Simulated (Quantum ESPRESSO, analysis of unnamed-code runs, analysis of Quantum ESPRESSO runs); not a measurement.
# Reproducing a measured local vibrational mode: N-H pair in ZnO (Quantum ESPRESSO), part 2 of 2

How near does this set-up come to the measured local vibrational mode? Subject: N-H pair in ZnO. Set-up: LDA, GBRV 1.5 LDA, 72-site cell, LDA lattice, k: the zone centre alone. The model is a cell of 72 host atoms with N put on another atom's site and H put in between. The frequencies come from force constants among the defect atom and its neighbours, with the masses of the isotopes named. A local or semilocal functional is the cheapest first rung.

Quantum ESPRESSO 7.5; LDA, GBRV 1.5 LDA, 72-site cell, LDA lattice, k: the zone centre alone.

So far: Set-up; Relaxation, charge 0.

### Step 2. Relaxation, charge 0 (continued)

Level of this step: Quantum ESPRESSO plane-wave DFT, LDA, GBRV 1.5 LDA potentials; relaxation of all atoms of a defect supercell (Quantum ESPRESSO).

Step by step (22 of 26):

| step | energy less that of the first step (eV) |
| --- | --- |
| 0 | 0.0000 |
| 1 | -0.2275 |
| 2 | -0.3906 |
| 4 | -0.5202 |
| 5 | -0.5597 |
| 6 | -0.5958 |
| 7 | -0.6155 |
| 8 | -0.6287 |
| 10 | -0.6448 |
| 11 | -0.6496 |
| 12 | -0.6530 |
| 13 | -0.6553 |
| 14 | -0.6568 |
| 15 | -0.6579 |
| 17 | -0.6597 |
| 18 | -0.6604 |
| 19 | -0.6610 |
| 20 | -0.6614 |
| 21 | -0.6618 |
| 23 | -0.6623 |
| 24 | -0.6625 |
| 25 | -0.6626 |

The atoms that moved most (Å):

| atom | dx | dy | dz | length |
| --- | --- | --- | --- | --- |
| H73 | 0.206 | 0.114 | -0.083 | 0.250 |
| N36 | 0.152 | 0.097 | -0.068 | 0.193 |
| Zn14 | 0.131 | 0.089 | -0.070 | 0.173 |
| Zn38 | 0.000 | -0.106 | 0.110 | 0.152 |
| Zn46 | -0.094 | 0.078 | 0.082 | 0.147 |
| Zn33 | -0.088 | -0.069 | -0.075 | 0.135 |
| O11 | -0.059 | -0.021 | -0.058 | 0.086 |
| O15 | 0.040 | 0.042 | -0.040 | 0.070 |

The atoms nearest to the centre after the run:

| atom | distance (Å) |
| --- | --- |
| N36 | 0.300 |
| H73 | 0.744 |
| Zn46 | 1.954 |
| Zn33 | 1.954 |
| Zn38 | 1.956 |
| Zn14 | 2.290 |
| O68 | 2.788 |
| O60 | 2.788 |

Neighbours of the added atoms: H73: N36 1.04, Zn38 2.05, Zn46 2.06 Å.

### Step 3. Atom Zn33 moved by 0.015 A along x

Force constants come from the forces after small displacements; symmetry gives the rest. One such run is shown.

This step: Quantum ESPRESSO plane-wave DFT, LDA, GBRV 1.5 LDA potentials; single point of a defect supercell.

pw.in

```
&CONTROL
  calculation = 'scf'
  prefix = 'pwscf'
  outdir = './tmp'
  pseudo_dir = './pseudo'
  tprnfor = .true.
  disk_io = 'low'
/
&SYSTEM
  ibrav = 0
  nat = 73
  ntyp = 4
  ecutwfc = 45
  ecutrho = 360
  nbnd = 472
  occupations = 'smearing'
  smearing = 'fd'
  degauss = 0.00073499
  nosym = .true.
/
&ELECTRONS
  conv_thr = 1d-10
  electron_maxstep = 100
  mixing_beta = 0.5
/
ATOMIC_SPECIES
Zn    65.3800 zn_lda_v1.uspp.F.UPF
O     15.9990 o_lda_v1.2.uspp.F.UPF
N     14.0070 n_lda_v1.2.uspp.F.UPF
H      1.0080 h_lda_v1.4.uspp.F.UPF
CELL_PARAMETERS angstrom
   9.5683404584    0.0000000000    0.0000000000
  -4.7841702292    8.2864259925    0.0000000000
   0.0000000000    0.0000000000   10.3127043002
ATOMIC_POSITIONS crystal
Zn     0.1086946346    0.2200048103    0.2502917523
Zn     0.2206175031    0.1102458930    0.0007258874
[... 11 atom lines left out ...]
Zn     0.2404706718    0.4534317160    0.4946949918
[... 18 atom lines left out ...]
Zn     0.4340329532    0.5496264381    0.2426794342
[... 1 atom line left out ...]
O      0.5524390630    0.4426050140    0.1868560337
N      0.4682047160    0.5673570690    0.4334385986
[... 1 atom line left out ...]
Zn     0.5490460849    0.4301131992    0.5094838890
[... 4 atom lines left out ...]
O      0.5524822306    0.7765828628    0.1868182228
[... 2 atom lines left out ...]
Zn     0.5492434820    0.7854390211    0.5092973712
[... 10 atom lines left out ...]
Zn     0.7727007188    0.5518900190    0.2517500218
[... 2 atom lines left out ...]
O      0.7749210669    0.5511104778    0.4415674339
[... 7 atom lines left out ...]
O      0.7750128008    0.8904062317    0.4414885924
[... 1 atom line left out ...]
Zn     0.8836503373    0.7750932711    0.5009578913
[... 2 atom lines left out ...]
H      0.5877567509    0.6266920664    0.4016277852
K_POINTS gamma
```

Launch:

```bash
OMP_NUM_THREADS=1 pw.x -in pw.in > pw.out
```

Output:

```text
[banner, memory and clock lines left out]
          URL

     gamma-point specific algorithms are used

     G-vector sticks info

     bravais-lattice index     =            0
     lattice parameter (alat)  =      18.0815  a.u.
     unit-cell volume          =    5517.8900 (a.u.)^3
     number of atoms/cell      =           73
     number of atomic types    =            4
     number of electrons       =       936.00
     number of Kohn-Sham states=          472
     kinetic-energy cutoff     =      45.0000  Ry
     charge density cutoff     =     360.0000  Ry
     scf convergence threshold =      1.0E-10
     mixing beta               =       0.5000
     number of iterations used =            8  plain     mixing
     Exchange-correlation=  SLA  PZ   NOGX NOGC
                           (   1   1   0   0   0   0   0)

     celldm(1)=  18.081543  celldm(2)=   0.000000  celldm(3)=   0.000000
     celldm(4)=   0.000000  celldm(5)=   0.000000  celldm(6)=   0.000000

     crystal axes: (cart. coord. in units of alat)
               a(1) = (   1.000000   0.000000   0.000000 )
               a(2) = (  -0.500000   0.866025   0.000000 )
               a(3) = (   0.000000   0.000000   1.077794 )

     reciprocal axes: (cart. coord. in units 2 pi/alat)
               b(1) = (  1.000000  0.577350 -0.000000 )
               b(2) = (  0.000000  1.154701  0.000000 )
               b(3) = (  0.000000 -0.000000  0.927821 )

     PseudoPot. # 1 for Zn read from file:
     zn_lda_v1.uspp.F.UPF
     Pseudo is Ultrasoft, Zval = 20.0
     Generated by new atomic code, or converted to UPF format
     Using radial grid of  943 points,  6 beta functions with:
                l(1) =   0
                l(2) =   0
                l(3) =   1
                l(4) =   1
                l(5) =   2
                l(6) =   2
     Q(r) pseudized with  8 coefficients,  rinner =    1.100   1.100   1.100
                                                       1.100   1.100

     PseudoPot. # 2 for O  read from file:
     o_lda_v1.2.uspp.F.UPF
     Pseudo is Ultrasoft + core correction, Zval =  6.0
     Generated by new atomic code, or converted to UPF format
     Using radial grid of  737 points,  5 beta functions with:
                l(1) =   0
                l(2) =   0
                l(3) =   1
                l(4) =   1
                l(5) =   2
     Q(r) pseudized with  8 coefficients,  rinner =    0.900   0.900   0.900
                                                       0.900   0.900

     PseudoPot. # 3 for N  read from file:
     n_lda_v1.2.uspp.F.UPF
     Pseudo is Ultrasoft + core correction, Zval =  5.0
     Generated by new atomic code, or converted to UPF format
     Using radial grid of  729 points,  4 beta functions with:
                l(1) =   0
                l(2) =   0
                l(3) =   1
                l(4) =   1
     Q(r) pseudized with  8 coefficients,  rinner =    0.900   0.900   0.900

     PseudoPot. # 4 for H  read from file:
     h_lda_v1.4.uspp.F.UPF
     Pseudo is Ultrasoft, Zval =  1.0
     Generated by new atomic code, or converted to UPF format
     Using radial grid of  615 points,  2 beta functions with:
                l(1) =   0
                l(2) =   0
     Q(r) pseudized with  8 coefficients,  rinner =    0.700

     atomic species   valence    mass     pseudopotential
     Zn               20.00    65.38000     Zn( 1.00)
     O                 6.00    15.99900     O ( 1.00)
     N                 5.00    14.00700     N ( 1.00)
     H                 1.00     1.00800     H ( 1.00)

     No symmetry found

   Cartesian axes

     site n.     atom                  positions (alat units)
         1        Zn     tau(   1) = (  -0.0013078   0.1905298   0.2697631  )
         2        Zn     tau(   2) = (   0.1654946   0.0954757   0.0007824  )
         3        O      tau(   3) = (   0.1653558   0.0948459   0.2043909  )
         4        O      tau(   4) = (   0.0033172   0.1973127   0.4733487  )
         5        Zn     tau(   5) = (   0.0018798   0.1952333   0.8052666  )
         6        Zn     tau(   6) = (   0.1658750   0.0933281   0.5388672  )
         7        O      tau(   7) = (   0.1672682   0.0949498   0.7425328  )
         8        O      tau(   8) = (   0.0001532   0.1916112   1.0091137  )
         9        Zn     tau(   9) = (  -0.1689853   0.4809768   0.2698203  )
        10        Zn     tau(  10) = (  -0.0015286   0.3839763  -0.0044253  )
        11        O      tau(  11) = (  -0.0070442   0.3808293   0.1984472  )
        12        O      tau(  12) = (  -0.1606606   0.4813836   0.4733848  )
        13        Zn     tau(  13) = (  -0.1632429   0.4812007   0.8053024  )
        14        Zn     tau(  14) = (   0.0137548   0.3926834   0.5331795  )
        15        O      tau(  15) = (   0.0047521   0.3875507   0.7377732  )
        16        O      tau(  16) = (  -0.1673096   0.4816520   1.0091572  )
        17        Zn     tau(  17) = (  -0.3361007   0.7682162   0.2697423  )
        18        Zn     tau(  18) = (  -0.1678459   0.6729102   0.0007494  )
        19        O      tau(  19) = (  -0.1685190   0.6731582   0.2043886  )
        20        O      tau(  20) = (  -0.3374430   0.7672885   0.4734586  )
[...]
ethr =  1.46E-05,  avg # of iterations =  3.0

     total energy              =  -17758.29638435 Ry
     estimated scf accuracy    <       0.03517245 Ry

     iteration #  5     ecut=    45.00 Ry     beta= 0.50
     Davidson diagonalization with overlap
     ethr =  3.76E-06,  avg # of iterations =  2.0

     total energy              =  -17758.29742141 Ry
     estimated scf accuracy    <       0.00436983 Ry

     iteration #  6     ecut=    45.00 Ry     beta= 0.50
     Davidson diagonalization with overlap
     ethr =  4.67E-07,  avg # of iterations =  2.0

     total energy              =  -17758.29787141 Ry
     estimated scf accuracy    <       0.00033038 Ry

     iteration #  7     ecut=    45.00 Ry     beta= 0.50
     Davidson diagonalization with overlap
     ethr =  3.53E-08,  avg # of iterations =  3.0

     total energy              =  -17758.29799792 Ry
     estimated scf accuracy    <       0.00008316 Ry

     iteration #  8     ecut=    45.00 Ry     beta= 0.50
     Davidson diagonalization with overlap
     ethr =  8.88E-09,  avg # of iterations =  2.0

     total energy              =  -17758.29799075 Ry
     estimated scf accuracy    <       0.00002865 Ry

     iteration #  9     ecut=    45.00 Ry     beta= 0.50
     Davidson diagonalization with overlap
     ethr =  3.06E-09,  avg # of iterations =  2.0

     total energy              =  -17758.29799689 Ry
     estimated scf accuracy    <       0.00000032 Ry

     iteration # 10     ecut=    45.00 Ry     beta= 0.50
     Davidson diagonalization with overlap
     ethr =  3.42E-11,  avg # of iterations =  4.0

     total energy              =  -17758.29799684 Ry
     estimated scf accuracy    <       0.00000057 Ry

     iteration # 11     ecut=    45.00 Ry     beta= 0.50
     Davidson diagonalization with overlap
     ethr =  3.42E-11,  avg # of iterations =  2.0

     total energy              =  -17758.29799690 Ry
     estimated scf accuracy    <       0.00000003 Ry

     iteration # 12     ecut=    45.00 Ry     beta= 0.50
     Davidson diagonalization with overlap
     ethr =  2.80E-12,  avg # of iterations =  3.0

     total energy              =  -17758.29799691 Ry
     estimated scf accuracy    <          2.2E-09 Ry

     iteration # 13     ecut=    45.00 Ry     beta= 0.50
     Davidson diagonalization with overlap
     ethr =  2.34E-13,  avg # of iterations =  3.0

     total energy              =  -17758.29799691 Ry
     estimated scf accuracy    <          1.8E-09 Ry

     iteration # 14     ecut=    45.00 Ry     beta= 0.50
     Davidson diagonalization with overlap
     ethr =  1.90E-13,  avg # of iterations =  2.0

     total energy              =  -17758.29799691 Ry
     estimated scf accuracy    <          3.3E-10 Ry

     iteration # 15     ecut=    45.00 Ry     beta= 0.50
     Davidson diagonalization with overlap
     ethr =  1.00E-13,  avg # of iterations =  2.0

     End of self-consistent calculation

          k = 0.0000 0.0000 0.0000 ( 14100 PWs)   bands (ev):

  -113.6984-113.5619-113.5551-113.5176-113.4934-113.4924-113.4846-113.4772
  -113.4755-113.4750-113.4742-113.4742-113.4733-113.4718-113.4704-113.4703
  -113.4683-113.4681-113.4669-113.4646-113.4640-113.4632-113.4609-113.4568
  -113.4561-113.4537-113.4520-113.4515-113.4502-113.4448-113.4443-113.4441
  -113.4440-113.4346-113.4228-113.4151 -68.3613 -68.3569 -68.3533 -68.2383
   -68.2313 -68.2296 -68.2225 -68.1929 -68.1894 -68.1865 -68.1743 -68.1645
   -68.1600 -68.1593 -68.1538 -68.1532 -68.1508 -68.1493 -68.1474 -68.1453
   -68.1436 -68.1433 -68.1427 -68.1413 -68.1406 -68.1403 -68.1402 -68.1397
   -68.1392 -68.1387 -68.1378 -68.1377 -68.1369 -68.1364 -68.1361 -68.1359
   -68.1354 -68.1352 -68.1350 -68.1349 -68.1347 -68.1341 -68.1339 -68.1328
   -68.1309 -68.1307 -68.1303 -68.1301 -68.1299 -68.1295 -68.1290 -68.1287
   -68.1282 -68.1279 -68.1269 -68.1267 -68.1265 -68.1248 -68.1245 -68.1240
   -68.1237 -68.1236 -68.1230 -68.1229 -68.1225 -68.1225 -68.1223 -68.1220
   -68.1217 -68.1213 -68.1198 -68.1195 -68.1185 -68.1176 -68.1174 -68.1169
   -68.1164 -68.1160 -68.1158 -68.1157 -68.1157 -68.1137 -68.1128 -68.1123
[...]
7.8732   7.8789   7.8812   7.9192   7.9345   7.9398   7.9461   7.9469
     7.9526   7.9555   7.9575   7.9616   7.9641   8.0865   8.1512   8.3003
     8.3418   8.3469   8.3521   8.3657   8.3715   8.4245   8.5209   8.5976
     8.6080   8.6128   8.6179   8.6462   8.7158   8.8269   8.8332   8.8396
     9.0007   9.2048   9.2622   9.3485  10.0775  12.7365  12.7556  13.5047

     the Fermi energy is     9.6234 ev

!    total energy              =  -17758.29799691 Ry
     estimated scf accuracy    <          5.7E-11 Ry
     smearing contrib. (-TS)   =      -0.00000000 Ry
     internal energy E=F+TS    =  -17758.29799691 Ry

     The total energy is F=E-TS. E is the sum of the following terms:
     one-electron contribution =  -14250.32311405 Ry
     hartree contribution      =    7523.11316975 Ry
     xc contribution           =   -1758.06339380 Ry
     ewald contribution        =   -9273.02465882 Ry

     convergence has been achieved in  15 iterations

     Forces acting on atoms (cartesian axes, Ry/au):

     atom    1 type  1   force =    -0.00014270    0.00060541    0.00011865
     atom    2 type  1   force =    -0.00014816   -0.00002503    0.00014231
     atom    3 type  2   force =     0.00020414   -0.00025248    0.00006398
     atom    4 type  2   force =    -0.00009124   -0.00015118    0.00022036
     atom    5 type  1   force =    -0.00000793    0.00011597    0.00011699
     atom    6 type  1   force =    -0.00009539   -0.00000366   -0.00003099
     atom    7 type  2   force =     0.00028415    0.00008782   -0.00001056
     atom    8 type  2   force =    -0.00005319   -0.00002551   -0.00004238
     atom    9 type  1   force =     0.00074465   -0.00026353   -0.00008357
     atom   10 type  1   force =     0.00017952    0.00024035    0.00068768
[...]
atom   69 type  1   force =     0.00012888    0.00003224    0.00010575
     atom   70 type  1   force =    -0.00001298    0.00006694   -0.00020842
     atom   71 type  2   force =     0.00014879   -0.00003540   -0.00008369
     atom   72 type  2   force =    -0.00022625   -0.00020412    0.00018776
     atom   73 type  4   force =    -0.00003673    0.00027123    0.00066784

     Total force =     0.009524     Total SCF correction =     0.000011
```

### Step 4. Local vibrational modes

Analysis of the runs above: force constants by central differences of Quantum ESPRESSO plane-wave DFT, LDA, GBRV 1.5 LDA potentials forces among the atoms nearest to a defect, the others at rest.

The modes with the largest weight on the probed atoms (the light atom of a pair), for the masses of each isotope. Modes of the displaced atoms (local only where they lie over the host's phonons):

| isotopes | mode (cm⁻¹) | share of the defect atoms |
| --- | --- | --- |
| H | 3264 | 0.933 |
| H | 786.5 | 0.925 |
| H | 762.1 | 0.916 |
| D | 2386 | 0.871 |
| D | 587.1 | 0.693 |
| D | 572.5 | 0.667 |

### Step 5. What came out

```yaml
distance_from_the_defect_atom_to_its_nearest_neighbour: 1.044 Å
n_h_stretch_1h: 3264 cm⁻¹
n_d_stretch_2h: 2386 cm⁻¹
```

In words: N-H stretch, 1H: computed 3264 cm⁻¹, measured 3150.6 cm⁻¹; 113 cm⁻¹ (4 %) above the measurement. N-D stretch, 2H: computed 2386 cm⁻¹, measured 2339.7 cm⁻¹; 46 cm⁻¹ (2 %) above the measurement. The computed value is harmonic, while the measured line is the anharmonic fundamental, which for X–H stretches usually lies a few per cent lower. Only the named neighbours move, so modes near the host's band are approximate. Limits: the zone centre alone is a coarse sampling for this cell.

[Logs are printed without paths, hosts, clocks, repeated set-up lines and the standing remarks that a program may print on its own settings, such as how far it seeks lower states.]

[Hosts, paths, dates, database ids (printed as entryN), source tags and the programs' standing remarks are cut or masked in the printed files.]

[For some hosts the program warned that the k-mesh of the response run may be too coarse for force constants and the static dielectric constant; such warnings are not shown here.]
